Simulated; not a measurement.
# The antisite Al_P in AlPO4 (P3_121) at charge 0, part 2 of 2

Aim: the structure, spin and electronic states of Al_P in AlPO4 (P3_121) with charge 0. The model is a cell of 72 host atoms with 1 P taken out and 1 Al put in.

Plane-wave PAW DFT, PBEsol; relaxation and single points of a defect supercell.

So far: Set-up; Geometry, PBEsol.

**3. Single point on the relaxed structure**

Level of this step: plane-wave PAW DFT, PBEsol; single point of a neutral defect supercell on the structure relaxed with PBEsol.

The relaxed structure is kept and the sampling changed to a 2×2×2 shifted mesh. This run also reports how far each state near the gap is spread, and the spin density at the nuclei.

The sampling is now a 2×2×2 shifted mesh.

The input, q0_M2.point/input.yaml:

```yaml
crystal:
  checkpoint: "../q0_M2.relax.run"
  host: checkpoint
basis:
  ecutwfc: 420
  xc_grid: 2
hamiltonian:
  xc: pbesol
kpoints:
  mp_grid: { grid: [2, 2, 2], shift: [0.5, 0.5, 0.5] }
magnetization:
  spin_polarized: true
  initial_magnetization: 2
  spin_locking: { lock_magnetization: hard }
scf:
  occupations: { method: fermi_dirac, width: 0.01 }
  max_iter: 60
output:
  forces: true
  eigenvalues: true
  charged_corrections:
    epsilon: [2.41, 2.41, 2.45]
    static_epsilon: 4.71
    defect_position: [0.26634, 0.26634, 0.5]
  eigenstates: { localisation: true }
  populations: true
  efg: {}
  band_densities: [{ bands: [v1, v1] }, { bands: [c1, c1] }]
  write_density: true
  write_potential: true
  volumetric_format: npy
checkpoint:
  read: "../q0_M2.relax.run"
  write: "../q0_M2.point.run"
  compress: false
  write_wavefunctions: false
  write_every: 100000
```

Run with:

```bash
dft run input.yaml --threads 4 --pin off --max-ram 7536MiB --backend cpu --events-out ev --progress --plain --runs-dir out
```

Numbers of over 12 decimals in the logs are rounded to 6 here.

Output:

```text
[...]
crystal.checkpoint: the structure is that of <dir>, a `relax` run, at its step 7: its result, under pbesol at a charge of 0 e; 72 atoms read, 0 with a starting moment; crystal.structure_sha256 for this input is
[...]
Crystal: 72 atoms, lattice volume = 946.487 Å³
Basis set: ecut = 420 eV, 18493 PW (Γ), exchange–correlation on 144×144×150 points (8 copies of the dense FFT grid, shifted against one another)
Bands: 264, of which v1, the nominal top of the filled ones, is band 191 counted from 1 (190 counted from 0)
Symmetry: 1 space group operations
[...]
k-points: 4 of 8 (time reversal used)
[...]
Stability of the state it starts from, as read at its close in the collinear treatment: not read negative (Ritz values of 1 − χ₀K, real part plus size of imaginary part, from 0.94 to 1.0, by its mixing steps under no symmetry); [...]
Starting moments: Σ|m| = 2 μB on 72 of 72 sites; this step starts from the density that it was given
[...]
iter 1 solved again at ethr=7.11e-7 eV; its pass at ethr=3.10e-3 eV (dr2=2.72e-3 eV) is discarded
[...]
SCF iter   9: F=-41945.420081 eV  HF=-41945.420081 eV  |F-HF|=1.12e-9  |Δ(HF+E_count)|=   1.23e-8  Δρ=1.21e-6 (↑7.20e-7 ↓1.21e-6)  dr2=3.09e-8  dr2_m=2.70e-9  M=2.000 μB ∫|m|=2.145 μB  ethr=2.62e-11  ⟨swp⟩=10.9  Hψ=14055  notcnv=0
SCF 1 converged in 9 iterations: F = -41945.420081 eV  dr2 = 3.09e-8
[...]
SCF converged after 9 iterations
[...]
Magnetization: 2.0000 μB (192.0000 up, 190.0000 down)
Absolute magnetization: 2.1460 μB (∫|ρ↑−ρ↓|, with the PAW one-centre terms)
[...]
Per-site moments (μB) at R_I (Å): [(-0.000673994, 0.717396), (-0.000666825, 0.717252), (-1.0427070759118283e-5, 0.719916), [... 69 left out ...]
Free energy (F): -41945.420081 eV
[...]
Internal energy: -41945.419497 eV  (E = F + TS)
E sigma→0 (E₀):  -41945.419789 eV
Entropy (-TS):   -0.000584 eV (-0.008 meV/atom)
Fermi energy:    2.205662 (↑ 4.954141, ↓ 2.205662) eV
[...]
--- Forces (eV/Å), atoms counted from 1 ---
  atom   1  Al    -0.00222862     0.00056793    -0.00044979
  atom   2  Al     0.00494539     0.00033719     0.01235598
  [... 3 atoms left out ...]
  atom   6  Al     0.00108908    -0.00313681    -0.00076948
  [... 1 atom left out ...]
  atom   8  O     -0.00522955     0.00092728    -0.00497458
  [... 1 atom left out ...]
  atom  10  O      0.00401648    -0.00291564     0.00890914
  [... 2 atoms left out ...]
  atom  13  O      0.00559083    -0.00011382     0.00550410
  [... 4 atoms left out ...]
  atom  18  O     -0.00153741    -0.00467965    -0.00347237
  atom  19  Al     0.00529554     0.00356994     0.00202935
  [... 6 atoms left out ...]
  atom  26  O     -0.00554863    -0.00195336    -0.00736728
  [... 11 atoms left out ...]
  atom  38  Al    -0.00989831    -0.00452164    -0.00974485
  [... 34 atoms left out ...]
  max |Σ_I F_I| component: 1.83e-5 eV/Å
--- PAW observables at the nuclei: V_zz in 10²¹ V/m², potentials from the cell's mean, atoms counted from 1 ---
  atom   1  Al V_zz =    -1.266295   η = 0.5952   by run symmetry: allowed
            electrostatic potential = -1225.691501 V   contact ρ = 10038.017862 e/Å³   contact ρ_s (e/Å³): all electrons -0.117055, valence -0.117371
  atom   2  Al V_zz =    -1.266553   η = 0.6105   by run symmetry: allowed
[...]
atom   6  Al V_zz =    +1.171900   η = 0.4947   by run symmetry: allowed
[...]
atom   8  O  V_zz =    +6.261161   η = 0.6475   by run symmetry: allowed
[...]
atom  10  O  V_zz =    +6.166063   η = 0.6563   by run symmetry: allowed
[...]
atom  13  O  V_zz =    +7.577141   η = 0.3953   by run symmetry: allowed
[...]
atom  18  O  V_zz =    +7.481560   η = 0.3872   by run symmetry: allowed
[...]
atom  19  Al V_zz =    -1.333638   η = 0.8771   by run symmetry: allowed
[...]
atom  26  O  V_zz =    +9.820389   η = 0.1267   by run symmetry: allowed
[...]
atom  38  Al V_zz =    -1.340563   η = 0.8817   by run symmetry: allowed
[...]
--- Band table (eV; the first three rows and the last of 8) ---
[...]
[... further k-points left out ...]
--- Löwdin populations: 72 sites ---
  site symbol       q [e]    m [muB]
     0     Al      1.6112    -0.0091
     1     Al      1.6110    -0.0092
  [... 3 atoms left out ...]
     5     Al      1.6381    -0.0449
  [... 1 atom left out ...]
     7      O      6.7066     0.3947
  [... 1 atom left out ...]
     9      O      6.7077     0.3927
  [... 2 atoms left out ...]
    12      O      6.6616     0.4913
  [... 4 atoms left out ...]
    17      O      6.6613     0.4923
    18     Al      1.6157    -0.0084
  [... 6 atoms left out ...]
    25      O      6.7734     0.0172
  [... 11 atoms left out ...]
    37     Al      1.6157    -0.0083
  [... 34 atoms left out ...]
  spilling = 0.014044 (of n_electrons = 382.000000)
--- Band densities, each state counted as filled ---
  window                                       electrons  max residual (eV)  cut levels
  bands: [v1, v1]                    1.000000 + 1.000000             2.5e-6           0
  bands: [c1, c1]                    1.000000 + 1.000000             1.6e-4           0
```

Wall time 3.2 min (4 threads of Arm Neoverse V1, shared host); peak memory 4.9 GiB.

In the SCF lines HF is the Harris–Foulkes energy and dr2 the Hartree energy of the density residual, in eV; the loop may stop once dr2 is under the threshold and the program's other checks hold. Hψ counts applications of the Hamiltonian.

Under PBEsol at a 2×2×2 shifted mesh the largest force component on this structure is 0.02 eV/Å.

From eigenstates.tsv, first k-point; energies on the run's zero. The participation number counts the atoms that a state is spread over, of 72; bands count from 0.

| spin | band | energy (eV) | occupation | participation | largest share on | share |
| --- | --- | --- | --- | --- | --- | --- |
| down | 184 | 1.806 | 1.00 | 36.7 | O67 | 0.06 |
| down | 185 | 1.839 | 1.00 | 29.7 | O10 | 0.07 |
| down | 186 | 1.847 | 1.00 | 39.2 | O34 | 0.05 |
| down | 187 | 1.886 | 1.00 | 36.2 | O68 | 0.05 |
| down | 188 | 1.919 | 1.00 | 30.6 | O10 | 0.07 |
| down | 189 | 2.153 | 0.99 | 6.8 | O10 | 0.25 |
| down | 190 | 2.259 | 0.01 | 5.5 | O8 | 0.29 |
| down | 191 | 2.488 | 0.00 | 3.9 | O13 | 0.35 |
| down | 192 | 8.434 | 0.00 | 68.1 | O69 | 0.02 |
| down | 193 | 9.101 | 0.00 | 55.0 | O30 | 0.03 |
| down | 194 | 9.134 | 0.00 | 52.7 | O12 | 0.03 |
| up | 186 | 1.788 | 1.00 | 37.5 | O10 | 0.05 |
| up | 187 | 1.806 | 1.00 | 35.9 | O36 | 0.05 |
| up | 188 | 1.845 | 1.00 | 30.4 | O15 | 0.07 |
| up | 189 | 1.853 | 1.00 | 29.4 | O69 | 0.07 |
| up | 190 | 1.881 | 1.00 | 41.1 | O54 | 0.05 |
| up | 191 | 1.891 | 1.00 | 37.4 | O71 | 0.05 |
| up | 192 | 8.415 | 0.00 | 68.5 | O69 | 0.02 |
| up | 193 | 9.086 | 0.00 | 54.7 | O28 | 0.03 |
| up | 194 | 9.110 | 0.00 | 53.1 | O27 | 0.03 |
| up | 195 | 9.255 | 0.00 | 67.1 | O61 | 0.02 |
| up | 196 | 9.710 | 0.00 | 59.2 | O65 | 0.03 |

Under PBEsol at the first k-point of a 2×2×2 shifted mesh, the highest filled state is spin down, spread over 7 of 72 atoms, and the lowest empty one, 0.11 eV above it, is spin down, spread over 5 of 72 atoms.

Valence electrons by atom (Löwdin), nearest atoms first, with the excess over far atoms of the same element, which can also hold differences between inequivalent host sites (the log counts sites from 0):

| atom | distance from the centre (Å) | electrons | excess |
| --- | --- | --- | --- |
| Al6 | 0.15 | 1.638 | 0.031 |
| O18 | 1.65 | 6.661 | -0.124 |
| O13 | 1.65 | 6.662 | -0.124 |
| O10 | 1.81 | 6.708 | -0.078 |
| O8 | 1.81 | 6.707 | -0.079 |
| Al1 | 3.13 | 1.611 | 0.004 |
| Al2 | 3.13 | 1.611 | 0.004 |
| Al38 | 3.24 | 1.616 | 0.009 |

The largest moments in the atoms' spheres: O18 0.37, O13 0.37, O8 0.29, O10 0.29, O11 0.02, O9 0.02 μB.

Contact couplings A = (2/3) μ0 ge μB gN μN ρs / (2S h), for each element's most abundant magnetic isotope:

| atom | isotope | distance from the centre (Å) | contact spin density (e/Å³) | A (MHz) |
| --- | --- | --- | --- | --- |
| Al6 | 27Al | 0.15 | -0.355 | -30.7 |
| Al1 | 27Al | 3.13 | -0.117 | -10.1 |
| Al2 | 27Al | 3.13 | -0.117 | -10.1 |
| Al19 | 27Al | 3.25 | -0.0787 | -6.8 |
| Al38 | 27Al | 3.24 | -0.0774 | -6.7 |
| O18 | 17O | 1.65 | 0.138 | -6.2 |
| O13 | 17O | 1.65 | 0.137 | -6.1 |
| O10 | 17O | 1.81 | 0.123 | -5.5 |
| O8 | 17O | 1.81 | 0.123 | -5.5 |
| P24 | 31P | 4.90 | -0.0166 | -2.2 |

Spin density in the ac plane at fractional y = 0.266, through the centre, with atoms of Al and P and O within 0.45 Å of it.

Ten even steps from '0' (0.00 e/Å³) to '9' (0.47 e/Å³), each cell a mean:
```
0000000000000000000000000000
0000000000000000000000000000
0000000000000000000000000000
0000000000000000000000000000
0000000000000000000000000000
0000000000000000000000000000
0000000000000000000000000000
0000110000000000000000000000
0000231000000000000000000000
0000110000001000000000000000
0000000000039400000000000000
0000000000025300000000000000
0000000000000000000000000000
0000000000000000000000000000
0000000000000000000000000000
0000000000000000000000000000
0000000000000000000000000000
0000000000000000000000000000
0000000000000000000000000000
0000000000000000000000000000
0000000000000000000000000000
0000000000000000000000000000
0000000000000000000000000000
0000000000000000000000000000
```
Columns run along a (10.0 Å), rows up along c (11.0 Å). Atoms in or near the plane, at fractional coordinates: Al at (0.00, 0.67), Al at (0.27, 0.00), P at (0.00, 0.17), Al at (0.28, 0.50), O at (0.45, 0.55), O at (0.44, 0.07), Al at (0.51, 0.67), Al at (0.77, 0.00), P at (0.50, 0.17), P at (0.77, 0.50), O at (0.93, 0.55), O at (0.94, 0.06).

Electrostatic potential energy in the ac plane at fractional y = 0.266, through the centre, with atoms of Al and P and O within 0.45 Å of it. With pseudopotentials it is smooth inside the atoms' cores, unlike the true potential.

Ten even steps from '0' (-42 eV) to '9' (10 eV), each cell a mean:
```
9999865665799999998656657999
9999986667899999999866678999
9999999889999999999998899999
9999999999999999999999999999
9999999999999999999999999999
7889999999999877899999999998
5568999999998655679999999876
6657999999997567568999999865
6567668999997666577579999875
6788657888864566786457787446
8999876666720279998631143004
9999866776653599998500014237
9999876765799999998610027899
9999987667899999999864478999
9999999889999999999998899999
9999999999999999999999999999
9999999999999988999999999999
7789999999999867899999999998
1258999999987412689999999974
0027889999985000378999999850
0035348999985100454689999851
5676347778721356764577787212
8999876556510389998766565103
9999866775666899998667756557
```
Columns run along a (10.0 Å; values clipped at the 3rd and 97th percentile), rows up along c (11.0 Å). Atoms in or near the plane, at fractional coordinates: Al at (0.00, 0.67), Al at (0.27, 0.00), P at (0.00, 0.17), Al at (0.28, 0.50), O at (0.45, 0.55), O at (0.44, 0.07), Al at (0.51, 0.67), Al at (0.77, 0.00), P at (0.50, 0.17), P at (0.77, 0.50), O at (0.93, 0.55), O at (0.94, 0.06).

Valence density in the ac plane at fractional y = 0.266, through the centre, with atoms of Al and P and O within 0.45 Å of it. It is the smooth field of the valence electrons, not physical close to the nuclei.

Ten steps, logarithmic in the rise over the least value, from '0' (0.0 e/Å³) to '9' (5.7 e/Å³), each cell a mean:
```
1000121112333210001211123332
0000122332110000001222221100
0000012332100001000122211000
2321011221000123210011110012
4432000000001344421000000013
4542100000001345421000000023
3332211000001233322110000122
1233443200012211234442101121
2235665321234432346764223443
4235676423467753346775446776
4223454324689863235665568997
3111232113578752113453367886
1000122112344421012444455543
0000123332211100001345543211
0000123332100000001234431000
2210012221001233210112210011
4431000100012455420000000123
6542100000013566531000000135
6553221000024566532210000235
4455553100134444555431001344
5467875312356655677753124566
6557876324689864567753246898
5334554224799853345542247998
3212332113577631122321135776
```
Columns run along a (10.0 Å), rows up along c (11.0 Å). Atoms in or near the plane, at fractional coordinates: Al at (0.00, 0.67), Al at (0.27, 0.00), P at (0.00, 0.17), Al at (0.28, 0.50), O at (0.45, 0.55), O at (0.44, 0.07), Al at (0.51, 0.67), Al at (0.77, 0.00), P at (0.50, 0.17), P at (0.77, 0.50), O at (0.93, 0.55), O at (0.94, 0.06).

From the caveats of place-levels on the PBEsol run of this state at a 2×2×2 shifted mesh, each cut to its opening words:

- charge 0 (2 μB): its displacements don't fall off away from the defect: farther atoms stand 0.071 Å off the host's places

**4. Results**

```
charge                                                                 : 0
total moment                                                           : 2.00 μB, locked in the input
energy gained in the first finished relaxation of this state as set up : 5.67 eV, from the randomly displaced start
largest displacement from the ideal sites                              : 0.30 Å
neighbours of Al6                                                      : O 1.72, O 1.72, O 1.74, O 1.74, Al 3.20, Al 3.20, Al 3.20, Al 3.20 Å
move of Al6 off its site                                               : 0.14 Å
highest filled state at the first k-point                              : spin down, spread over 7 of 72 atoms
lowest empty state at the first k-point                                : 0.11 eV above it, spin down, spread over 5 of 72 atoms
largest moment in an atom's sphere                                     : 0.37 μB on O18; 1 other comes within a tenth of that
largest contact hyperfine coupling                                     : -31 MHz (27Al, Al6)
```

**Reading.** At charge 0 the cell relaxes by 5.67 eV from its start (a figure that depends in part on that start) in its first finished relaxation; after the last one (PBEsol) atoms stand up to 0.30 Å from the ideal sites; at the first k-point the highest filled state is spread over 7 of 72 atoms and the lowest empty one lies 0.11 eV above it. place-levels (PBEsol) holds charge 0 at 2 μB (lowest) and 0 μB (0.30 eV over the lowest), and puts (0/−1) at 0.93 eV above the valence top, with a gap of 5.66 eV. The energy fell by 5.674 eV from the randomly displaced start; against the sites as typed, O8 ends farthest off, by 0.30 Å, once the mean shift is taken out. Keep in mind: PBEsol makes the gap too small and tends to spread out bound carriers.

[Logs are printed without paths, hosts, clocks, repeated set-up lines and the standing remarks that a program may print on its own settings, such as how far it seeks lower states.]

[Hosts, paths, dates, database ids (printed as entryN), source tags and the programs' standing remarks are cut or masked in the printed files.]

[A defect's name tells the site on which it was built; relaxed atoms can leave that site.]

[For some hosts the program warned that the k-mesh of the response run may be too coarse for force constants and the static dielectric constant; such warnings are not shown here.]
